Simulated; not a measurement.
# Au_Al in Al2O3 (R-3c), charge −1

How does the lattice of Al2O3 (R-3c) respond to Au_Al at charge −1, and which states lie at the filling edge? The model is a cell of 80 host atoms with 1 Al taken out and 1 Au put in.

Calculated with an electronic-structure code; plane-wave PAW DFT, PBEsol; relaxation and single points of a defect supercell at fixed charge in a uniform background.

## 1. Set-up

The cell holds 80 atoms: 31 Al, 1 Au and 48 O. Cell: a = 10.278 Å, b = 10.278 Å, c = 10.278 Å, α = 55.3°, β = 55.3°, γ = 55.3°. It derives from Al2O3 (space group R-3c). Nearest the centre at fractional (0.426, 0.426, 0.426): Au2 at 0.00 Å, O49 at 1.86 Å, O20 at 1.86 Å, O26 at 1.86 Å, O47 at 1.97 Å, O25 at 1.97 Å, O18 at 1.97 Å, Al1 at 2.66 Å. The cell carries charge −1.

Known beforehand: the electronic dielectric constant, (3.29, 3.29, 3.26), and the static one, (9.66, 9.66, 11.75), from a response run on this crystal (DFPT, PBEsol) at that run's own cell.

The cell's shortest repeat is 9.5 Å.

The run is spin-polarised, with the moment locked to 1 μB.

## 2. Relaxation, PBEsol

Random displacements of about 0.05 Å break the site symmetry at the start, so that the relaxation can reach a distorted minimum if there is one. Forces are taken at one point at (¼, ¼, ¼). The cell holds 1 electron more than the neutral one, with a uniform background that keeps it neutral on the whole. The electron count is odd, so at least one spin is unpaired; this run locks the moment at 1 μB.

File qm1_M1.relax/input.yaml:

```yaml
crystal:
  lattice:
    - [4.77330533, 2.75586912, 8.67524507]
    - [-4.77330533, 2.75586912, 8.67524507]
    - [0.0, -5.51173823, 8.67524507]
  atoms:
    - { symbol: Al, position: [0.3239766, 0.3239766, 0.3239766] }
    - { symbol: Au, position: [0.4260234, 0.4260234, 0.4260234] }
    - { symbol: Al, position: [0.0739766, 0.0739766, 0.0739766] }
    - { symbol: Al, position: [0.1760234, 0.1760234, 0.1760234] }
    - { symbol: O, position: [0.22208415, 0.02791585, 0.375] }
    - { symbol: O, position: [0.47208415, 0.125, 0.27791585] }
    - { symbol: O, position: [0.02791585, 0.375, 0.22208415] }
    - { symbol: O, position: [0.375, 0.22208415, 0.02791585] }
    - { symbol: O, position: [0.125, 0.27791585, 0.47208415] }
    - { symbol: O, position: [0.27791585, 0.47208415, 0.125] }
    - { symbol: Al, position: [0.3239766, 0.3239766, 0.8239766] }
    - { symbol: Al, position: [0.4260234, 0.4260234, 0.9260234] }
    - { symbol: Al, position: [0.0739766, 0.0739766, 0.5739766] }
    - { symbol: Al, position: [0.1760234, 0.1760234, 0.6760234] }
    - { symbol: O, position: [0.22208415, 0.02791585, 0.875] }
    - { symbol: O, position: [0.47208415, 0.125, 0.77791585] }
    - { symbol: O, position: [0.02791585, 0.375, 0.72208415] }
    - { symbol: O, position: [0.375, 0.22208415, 0.52791585] }
    - { symbol: O, position: [0.125, 0.27791585, 0.97208415] }
    - { symbol: O, position: [0.27791585, 0.47208415, 0.625] }
    - { symbol: Al, position: [0.3239766, 0.8239766, 0.3239766] }
    - { symbol: Al, position: [0.4260234, 0.9260234, 0.4260234] }
    - { symbol: Al, position: [0.0739766, 0.5739766, 0.0739766] }
    - { symbol: Al, position: [0.1760234, 0.6760234, 0.1760234] }
    - { symbol: O, position: [0.22208415, 0.52791585, 0.375] }
    - { symbol: O, position: [0.47208415, 0.625, 0.27791585] }
    - { symbol: O, position: [0.02791585, 0.875, 0.22208415] }
    - { symbol: O, position: [0.375, 0.72208415, 0.02791585] }
    - { symbol: O, position: [0.125, 0.77791585, 0.47208415] }
    - { symbol: O, position: [0.27791585, 0.97208415, 0.125] }
    - { symbol: Al, position: [0.3239766, 0.8239766, 0.8239766] }
    - { symbol: Al, position: [0.4260234, 0.9260234, 0.9260234] }
    - { symbol: Al, position: [0.0739766, 0.5739766, 0.5739766] }
    - { symbol: Al, position: [0.1760234, 0.6760234, 0.6760234] }
    - { symbol: O, position: [0.22208415, 0.52791585, 0.875] }
    - { symbol: O, position: [0.47208415, 0.625, 0.77791585] }
    - { symbol: O, position: [0.02791585, 0.875, 0.72208415] }
    - { symbol: O, position: [0.375, 0.72208415, 0.52791585] }
    - { symbol: O, position: [0.125, 0.77791585, 0.97208415] }
    - { symbol: O, position: [0.27791585, 0.97208415, 0.625] }
    - { symbol: Al, position: [0.8239766, 0.3239766, 0.3239766] }
    - { symbol: Al, position: [0.9260234, 0.4260234, 0.4260234] }
    - { symbol: Al, position: [0.5739766, 0.0739766, 0.0739766] }
    - { symbol: Al, position: [0.6760234, 0.1760234, 0.1760234] }
    - { symbol: O, position: [0.72208415, 0.02791585, 0.375] }
    - { symbol: O, position: [0.97208415, 0.125, 0.27791585] }
    - { symbol: O, position: [0.52791585, 0.375, 0.22208415] }
    - { symbol: O, position: [0.875, 0.22208415, 0.02791585] }
    - { symbol: O, position: [0.625, 0.27791585, 0.47208415] }
    - { symbol: O, position: [0.77791585, 0.47208415, 0.125] }
    - { symbol: Al, position: [0.8239766, 0.3239766, 0.8239766] }
    - { symbol: Al, position: [0.9260234, 0.4260234, 0.9260234] }
    - { symbol: Al, position: [0.5739766, 0.0739766, 0.5739766] }
    - { symbol: Al, position: [0.6760234, 0.1760234, 0.6760234] }
    - { symbol: O, position: [0.72208415, 0.02791585, 0.875] }
    - { symbol: O, position: [0.97208415, 0.125, 0.77791585] }
    - { symbol: O, position: [0.52791585, 0.375, 0.72208415] }
    - { symbol: O, position: [0.875, 0.22208415, 0.52791585] }
    - { symbol: O, position: [0.625, 0.27791585, 0.97208415] }
    - { symbol: O, position: [0.77791585, 0.47208415, 0.625] }
    - { symbol: Al, position: [0.8239766, 0.8239766, 0.3239766] }
    - { symbol: Al, position: [0.9260234, 0.9260234, 0.4260234] }
    - { symbol: Al, position: [0.5739766, 0.5739766, 0.0739766] }
    - { symbol: Al, position: [0.6760234, 0.6760234, 0.1760234] }
    - { symbol: O, position: [0.72208415, 0.52791585, 0.375] }
    - { symbol: O, position: [0.97208415, 0.625, 0.27791585] }
    - { symbol: O, position: [0.52791585, 0.875, 0.22208415] }
    - { symbol: O, position: [0.875, 0.72208415, 0.02791585] }
    - { symbol: O, position: [0.625, 0.77791585, 0.47208415] }
    - { symbol: O, position: [0.77791585, 0.97208415, 0.125] }
    - { symbol: Al, position: [0.8239766, 0.8239766, 0.8239766] }
    - { symbol: Al, position: [0.9260234, 0.9260234, 0.9260234] }
    - { symbol: Al, position: [0.5739766, 0.5739766, 0.5739766] }
    - { symbol: Al, position: [0.6760234, 0.6760234, 0.6760234] }
    - { symbol: O, position: [0.72208415, 0.52791585, 0.875] }
    - { symbol: O, position: [0.97208415, 0.625, 0.77791585] }
    - { symbol: O, position: [0.52791585, 0.875, 0.72208415] }
    - { symbol: O, position: [0.875, 0.72208415, 0.52791585] }
    - { symbol: O, position: [0.625, 0.77791585, 0.97208415] }
    - { symbol: O, position: [0.77791585, 0.97208415, 0.625] }
  host:
    repeats: [2, 2, 2]
    atoms:
      - { symbol: Al, position: [0.6479532, 0.6479532, 0.6479532] }
      - { symbol: Al, position: [0.8520468, 0.8520468, 0.8520468] }
      # ... 8 more atoms of the perfect host
total_charge: -1
basis:
  ecutwfc: 420
  xc_grid: 2
hamiltonian:
  xc: pbesol
  pseudopotentials: { kind: paw, paw: { folder: soft_1 }, xc_functional: pbe }
kpoints:
  mp_grid: { grid: [1, 1, 1], shift: [0.25, 0.25, 0.25] }
magnetization:
  spin_polarized: true
  initial_magnetization: 1
  spin_locking: { lock_magnetization: hard }
scf:
  occupations: { method: fixed }
  max_iter: 60
output:
  forces: true
  charged_corrections:
    epsilon: [3.29, 3.29, 3.26]
    static_epsilon: [9.66, 9.66, 11.75]
    defect_position: [0.426023, 0.426023, 0.426023]
relax:
  f_tol: 0.02
  max_steps: 80
  random_displacement: { amplitude: 0.05, seed: 2351 }
checkpoint:
  write: "../qm1_M1.relax.run"
  compress: false
  write_wavefunctions: true
  write_every: 100000
```

The run is started by

```sh
$ dft run input.yaml --threads 4 --pin off --max-ram 7536MiB --backend cpu --events-out ev --progress --plain --runs-dir out
```

Numbers of over 12 decimals in the logs are rounded to 6 here.

What it wrote:

```text
[... repeated set-up lines and file paths are left out, and long positions are rounded to six places ...]
Engine: dft, aarch64-unknown-linux-gnu
Pseudopotentials: kind: paw
Pseudopotential: Al, paw, valence charge 3, recommended cutoff 420 eV (normal), soft_1/Al.paw
Pseudopotential: Au, paw, valence charge 19, recommended cutoff 420 eV (normal), soft_1/Au.paw
Pseudopotential: O, paw, valence charge 6, recommended cutoff 420 eV (normal), soft_1/O.paw
Functional definition: PBEsol
  exchange = pbesol_x
  correlation = pbesol_c
Crystal: 80 atoms, lattice volume = 684.717 Å³
Basis set: ecut = 420 eV, 13355 PW (Γ), exchange–correlation on 144×144×144 points (8 copies of the dense FFT grid, shifted against one another)
Bands: 281, of which v1, the nominal top of the filled ones, is band 201 counted from 1 (200 counted from 0)
Symmetry: 1 space group operations
k-points: 1
Non-local potential: Al, projectors of the file, l = 0: 2, l = 1: 2, l = 2: 1
Non-local potential: Au, projectors of the file, l = 0: 3, l = 1: 2, l = 2: 2, l = 3: 1
Non-local potential: O, projectors of the file, l = 0: 2, l = 1: 2, l = 2: 1
PAW form: soft (Blöchl's): semilocal exchange-correlation on the pseudo side does not see the compensation charge
PAW frozen core: Al, regenerated for the run's functional, and the local potential with it (the file was generated under x = pbe(κ = 0.804, μ = 0.219515), c = pbe(β = 0.066725))
PAW frozen core: Au, regenerated for the run's functional, and the local potential with it (the file was generated under x = pbe(κ = 0.804, μ = 0.219515), c = pbe(β = 0.066725))
PAW frozen core: O, regenerated for the run's functional, and the local potential with it (the file was generated under x = pbe(κ = 0.804, μ = 0.219515), c = pbe(β = 0.066725))
PAW one-centre angular grid: Al, 110 points (default); XC on 64 Gauss nodes
PAW one-centre angular grid: Au, 590 points (default); XC on 64 Gauss nodes
PAW one-centre angular grid: O, 110 points (default); XC on 64 Gauss nodes
Initial density: superposition of atomic densities (chi_scale 0.1, normalization cell, long waves kept (reshape's long-wave potential 0.05 eV rms))
Starting moments: Σ|m| = 1 μB on 80 of 80 sites
Initial wavefunctions: pseudopotential atomic-orbital guess
Functional: x = pbesol(κ = 0.804, μ = 0.123457), c = pbesol(β = 0.046)
SCF iter   1: F=—  HF=-56309.575196 eV  |F-HF|=—  |Δ(HF+E_count)|=         —  Δρ=5.81e-2 (↑5.65e-2 ↓5.81e-2)  dr2=8.37e1  dr2_m=4.48e-1  M=1.000 μB ∫|m|=1.022 μB  β_m=0.30  ethr=3.10e-3  ⟨swp⟩=5.0  Hψ=1686  notcnv=0  defer=156
preconditioner: auto → Resta (q_TF=auto, 2.496 Å⁻¹)  ε∞=3.4  [insulator: Δε(μ)=0.088 eV  Ē_g=18.105 eV  n_scr=174 (ndim 8)  ℏωp=28.1 eV  f_vac=0.000  ε∞_Penn≈3.4]
spin=Collinear: Resta preconditioning applied to the charge; magnetization (m = ρ↑ − ρ↓) channel mixes plain (no charge-response kernel on spin).
SCF iter   2: F=—  HF=-56292.081398 eV  |F-HF|=—  |Δ(HF+E_count)|=    1.75e1  Δρ=3.08e-2 (↑2.83e-2 ↓3.08e-2)  dr2=2.18e1  dr2_m=3.37e-1  M=1.000 μB ∫|m|=1.023 μB  β_m=0.43  ethr=3.10e-3  ⟨swp⟩=2.0  Hψ=942  notcnv=0  defer=157
SCF iter   3: F=—  HF=-56286.779973 eV  |F-HF|=—  |Δ(HF+E_count)|=    5.30e0  Δρ=2.09e-2 (↑1.29e-2 ↓2.09e-2)  dr2=3.49e0  dr2_m=3.76e-1  M=1.000 μB ∫|m|=1.043 μB  β_m=0.46  ethr=3.10e-3  ⟨swp⟩=2.0  Hψ=931  notcnv=0  defer=157
SCF iter   4: F=—  HF=-56286.192323 eV  |F-HF|=—  |Δ(HF+E_count)|=   5.88e-1  Δρ=1.07e-2 (↑7.36e-3 ↓1.07e-2)  dr2=9.40e-1  dr2_m=1.05e-1  M=1.000 μB ∫|m|=1.042 μB  β_m=0.58  ethr=8.70e-4  ⟨swp⟩=2.5  Hψ=847  notcnv=0  defer=157
SCF iter   5: F=—  HF=-56286.278804 eV  |F-HF|=—  |Δ(HF+E_count)|=   8.65e-2  Δρ=1.68e-2 (↑2.71e-3 ↓1.68e-2)  dr2=1.22e0  dr2_m=3.78e-1  M=1.000 μB ∫|m|=1.055 μB  β_m=0.43  ethr=2.34e-4  ⟨swp⟩=3.0  Hψ=900  notcnv=0  defer=157
SCF iter   6: F=—  HF=-56286.109340 eV  |F-HF|=—  |Δ(HF+E_count)|=   1.69e-1  Δρ=1.23e-2 (↑7.97e-4 ↓1.23e-2)  dr2=4.94e-1  dr2_m=2.31e-1  M=1.000 μB ∫|m|=1.072 μB  β_m=0.66  ethr=2.34e-4  ⟨swp⟩=2.5  Hψ=703  notcnv=0  defer=157
SCF iter   7: F=—  HF=-56286.118582 eV  |F-HF|=—  |Δ(HF+E_count)|=   9.24e-3  Δρ=9.23e-3 (↑6.04e-4 ↓9.23e-3)  dr2=2.75e-1  dr2_m=1.32e-1  M=1.000 μB ∫|m|=1.060 μB  β_m=0.55  ethr=1.23e-4  ⟨swp⟩=2.5  Hψ=614  notcnv=0  defer=157
SCF iter   8: F=—  HF=-56286.106720 eV  |F-HF|=—  |Δ(HF+E_count)|=   1.19e-2  Δρ=8.03e-3 (↑2.50e-4 ↓8.03e-3)  dr2=2.03e-1  dr2_m=1.01e-1  M=1.000 μB ∫|m|=1.060 μB  β_m=0.77  ethr=6.85e-5  ⟨swp⟩=2.0  Hψ=412  notcnv=0  defer=156
SCF iter   9: F=—  HF=-56286.098210 eV  |F-HF|=—  |Δ(HF+E_count)|=   8.51e-3  Δρ=7.57e-3 (↑1.61e-4 ↓7.57e-3)  dr2=1.84e-1  dr2_m=8.99e-2  M=1.000 μB ∫|m|=1.053 μB  β_m=0.53  ethr=5.07e-5  ⟨swp⟩=2.0  Hψ=610  notcnv=0  defer=156
SCF iter  10: F=—  HF=-56286.096872 eV  |F-HF|=—  |Δ(HF+E_count)|=   1.34e-3  Δρ=6.48e-3 (↑1.30e-4 ↓6.48e-3)  dr2=1.37e-1  dr2_m=6.57e-2  M=1.000 μB ∫|m|=1.052 μB  β_m=0.76  ethr=4.58e-5  ⟨swp⟩=1.0  Hψ=493  notcnv=0  defer=154
SCF iter  11: F=—  HF=-56286.095848 eV  |F-HF|=—  |Δ(HF+E_count)|=   1.02e-3  Δρ=4.47e-3 (↑7.55e-5 ↓4.47e-3)  dr2=6.30e-2  dr2_m=3.13e-2  M=1.000 μB ∫|m|=1.051 μB  β_m=0.65  ethr=3.41e-5  ⟨swp⟩=2.0  Hψ=412  notcnv=0  defer=154
[...]
relax step   2: F+E_penalty+E_count = -56292.62712069 eV  Δ(F+E_penalty+E_count) = -6.532e0 eV  max|allowed force component| = 2.567e0 eV/Å  Δτ_max = 0.1951 Å  (14 SCF iters, dr2 threshold 1.00e-4 eV, accepted)
relax step   3: F+E_penalty+E_count = -56293.91908238 eV  Δ(F+E_penalty+E_count) = -1.292e0 eV  max|allowed force component| = 1.347e0 eV/Å  Δτ_max = 0.2000 Å  (12 SCF iters, dr2 threshold 1.00e-4 eV, accepted)
relax step   4: F+E_penalty+E_count = -56294.19458685 eV  Δ(F+E_penalty+E_count) = -2.755e-1 eV  max|allowed force component| = 3.527e-1 eV/Å  Δτ_max = 0.0787 Å  (6 SCF iters, dr2 threshold 1.00e-4 eV, accepted)
relax step   5: F+E_penalty+E_count = -56293.99770804 eV  Δ(F+E_penalty+E_count) = +1.969e-1 eV  max|allowed force component| = 9.629e-1 eV/Å  Δτ_max = 0.2000 Å  (8 SCF iters, dr2 threshold 8.53e-6 eV, rejected (line search))
relax step   6: F+E_penalty+E_count = -56294.23402862 eV  Δ(F+E_penalty+E_count) = -3.944e-2 eV  max|allowed force component| = 4.503e-2 eV/Å  Δτ_max = 0.0670 Å  (10 SCF iters, accepted)
relax step   7: F+E_penalty+E_count = -56294.23511461 eV  Δ(F+E_penalty+E_count) = -1.086e-3 eV  max|allowed force component| = 3.536e-2 eV/Å  Δτ_max = 0.0046 Å  (7 SCF iters, accepted)
relax step   8: F+E_penalty+E_count = -56294.23518491 eV  Δ(F+E_penalty+E_count) = -7.029e-5 eV  max|allowed force component| = 5.863e-2 eV/Å  Δτ_max = 0.0041 Å  (7 SCF iters, accepted)
relax step   9: F+E_penalty+E_count = -56294.23552691 eV  Δ(F+E_penalty+E_count) = -3.420e-4 eV  max|allowed force component| = 1.193e-2 eV/Å  Δτ_max = 0.0044 Å  (5 SCF iters, dr2 threshold 2.12e-6 eV, accepted)
[...]
relax step  10: F+E_penalty+E_count = -56294.23552694 eV  Δ(F+E_penalty+E_count) = -2.442e-8 eV  max|allowed force component| = 1.193e-2 eV/Å  Δτ_max = 0.0000 Å  (3 SCF iters, accepted)
NSCF: frozen V_eff on 1 k-points
the band table was solved once a step of the walk had ended and its energy, with any forces and stress, was formed, with the checks that follow a solve (2864 applications of the Hamiltonian). They found nothing against the state; [...]
SCF converged after 3 iterations
Magnetization: 1.0000 μB (201.0000 up, 200.0000 down)
Absolute magnetization: 1.0727 μB (∫|ρ↑−ρ↓|, with the PAW one-centre terms)
Spin contamination: 0.0008 ħ² per cell (⟨S²⟩ above its minimum at these occupations)
Per-site moments (μB) at R_I (Å): [(-0.000464705, 0.781193), (0.419296, 0.840063), (1.236287129785357e-5, 0.766249), [... 77 left out ...]
Free energy (F): -56294.235527 eV
Harris-Foulkes:  -56294.235527 eV  (|F-HF|=6.36e-9)
Internal energy: -56294.235527 eV  (E = F + TS)
E sigma→0 (E₀):  -56294.235527 eV
Fermi energy:    10.383009 (↑ 10.202531, ↓ 10.383009) eV
--- Per-component energies (eV) ---
  E_band       = 184.310464
  E_kinetic    = 9677.653413
  E_local      = -18739.809167  (includes V_loc(G=0)·N_el)
  E_nonlocal   = 2930.912867
  E_hartree    = 7301.864493
  E_xc         = -4867.932671
  E_vxc        = -5660.513667  (∫ρ·V_xc dr)
  E_paw        = -31319.013473  (= ΣΔE_a)
  E_vpaw       = -2627.701820  (= ΣTr[D̂ρ^β])
  E_aug_tail   = 0.039803  (compensation charges beyond the density's cutoff)
  E_ewald      = -21280.547450
  E_core_change = 2.596658  (= ΣΔE_core)
  E_smearing   = -0.000000  (= −TS)
  E_closure    = -0.000000  (closes the sum)
  E_deformation_potential = -18.821136  (in the stress; not in F)
  Σ components = -56294.235527   (vs F -56294.235527, Δ=0.00e0)
--- Forces (eV/Å), atoms counted from 1 ---
  atom   1  Al    -0.00060993     0.00400859     0.00157614
  atom   2  Au    -0.00151228     0.00496241     0.00643841
  [... 15 atoms left out ...]
  atom  18  O     -0.00434952     0.00555697     0.00382320
  [... 1 atom left out ...]
  atom  20  O      0.00266409    -0.01154203     0.00263035
  [... 4 atoms left out ...]
  atom  25  O     -0.00285987     0.00065868    -0.00852754
  atom  26  O      0.00793000    -0.01193092    -0.00050847
  [... 20 atoms left out ...]
  atom  47  O      0.00158373     0.00012599    -0.01029044
  [... 1 atom left out ...]
  atom  49  O     -0.00871325     0.00372870     0.00089792
  [... 3 atoms left out ...]
  atom  53  Al     0.00722530    -0.00257615     0.00071449
  [... 9 atoms left out ...]
  atom  63  Al    -0.00253346     0.00026005    -0.00511857
  [... 17 atoms left out ...]
  max |Σ_I F_I| component: 2.97e-5 eV/Å
--- Charged-cell corrections in eV (Makov–Payne, q = -1.000 e, ε = [9.660, 9.660, 11.750]) ---
  F (periodic)     = -56294.235527  (uncorrected; the corrections below are reported, never added to it)
  E_corr1          = +0.228800  (monopole, q²α_M/2ε̄L, of the cell on which ε is isotropic)
  F Makov-Payne    = -56294.006727  (F + E_corr1; no measured alignment; for a localised charge, not one spread in a band: unchecked)
  no potential alignment in this run, which stands beside a crystal: run the host's input off dft write-host-input, and read the two finished runs by dft place-levels (neither reads a slab, a wire or a sheet, whose cell leaves a vacuum)
--- Band table (eV) ---
  k-point 0 ↑: bands = ["-94.7906", "-46.6747", "-46.1294", "-45.8626", [... 273 left out ...] "20.9192", "21.0001", "21.0121", "21.0551"]
  k-point 0 ↓: bands = ["-94.4920", "-46.1112", "-45.8284", "-45.6700", [... 273 left out ...] "20.9287", "21.0027", "21.0170", "21.0609"]
--- Relaxed structure (10 steps of the walk, 9 accepted, 0 SCFs on fresh bases) ---
  F+E_penalty+E_count = -56294.23552694 eV   max|allowed force component| = 1.193e-2 eV/Å
  atoms:
    - { symbol: Al, position: [0.330913, 0.323722, 0.327522] }
    - { symbol: Au, position: [0.433443, 0.439460, 0.437232] }
    [... 15 atoms left out ...]
    - { symbol: O, position: [0.377539, 0.195975, 0.530715] }
    [... 1 atom left out ...]
    - { symbol: O, position: [0.243598, 0.471382, 0.665037] }
    [... 4 atoms left out ...]
    - { symbol: O, position: [0.208728, 0.531019, 0.377912] }
    - { symbol: O, position: [0.478582, 0.660836, 0.240204] }
    [... 20 atoms left out ...]
    - { symbol: O, position: [0.533033, 0.374514, 0.198758] }
    [... 1 atom left out ...]
    - { symbol: O, position: [0.652924, 0.253903, 0.475784] }
    [... 3 atoms left out ...]
    - { symbol: Al, position: [0.573095, 0.073711, 0.572939] }
    [... 9 atoms left out ...]
    - { symbol: Al, position: [0.574314, 0.572351, 0.073300] }
    [... 17 atoms left out ...]
```

Run time: 3.5 min. Hardware: 4 threads of Arm Neoverse V1, shared host; peak memory 2.4 GiB.

Step by step:

```csv
step,energy less that of the first step (eV),largest force component (eV/Å)
1,0.0000,9.1768
2,-6.5321,2.5670
3,-7.8241,1.3468
4,-8.0996,0.3527
5,-7.9027,0.9629
6,-8.1390,0.0450
7,-8.1401,0.0354
8,-8.1402,0.0586
9,-8.1405,0.0119
10,-8.1405,0.0119
```

Relaxation step 5 was tried and not accepted.

The atoms that moved most (Å, from the sites as typed, ahead of the random displacement, the mean shift of all atoms taken out):

```
atom      dx      dy      dz  length
 O20  -0.167  -0.317   0.041   0.361
 O26  -0.147   0.325   0.037   0.358
 Au2  -0.035  -0.004   0.276   0.278
 O49   0.241  -0.009   0.063   0.250
 O18   0.130  -0.080  -0.183   0.238
 O47   0.020   0.141  -0.165   0.218
 O25  -0.085  -0.044  -0.066   0.117
 O79  -0.006   0.101  -0.010   0.101
```

The largest force component ends at 0.0119 eV/Å, within the tolerance of 0.02 eV/Å. The energy fell by 8.14 eV, counted from the randomly displaced start.

Neighbours of Au2 at the end:

```
atom  distance (Å)
 O49         2.037
 O20         2.085
 O26         2.094
 O25         2.251
 O47         2.394
 O18         2.406
 Al1         2.846
Al33         2.852
Al63         2.869
Al53         2.883
```

(Continued in part 2 of 2.)

[Logs are printed without paths, hosts, clocks, repeated set-up lines and the standing remarks that a program may print on its own settings, such as how far it seeks lower states.]

[Hosts, paths, dates, database ids (printed as entryN), source tags and the programs' standing remarks are cut or masked in the printed files.]

[A defect's name tells the site on which it was built; relaxed atoms can leave that site.]

[For some hosts the program warned that the k-mesh of the response run may be too coarse for force constants and the static dielectric constant; such warnings are not shown here.]
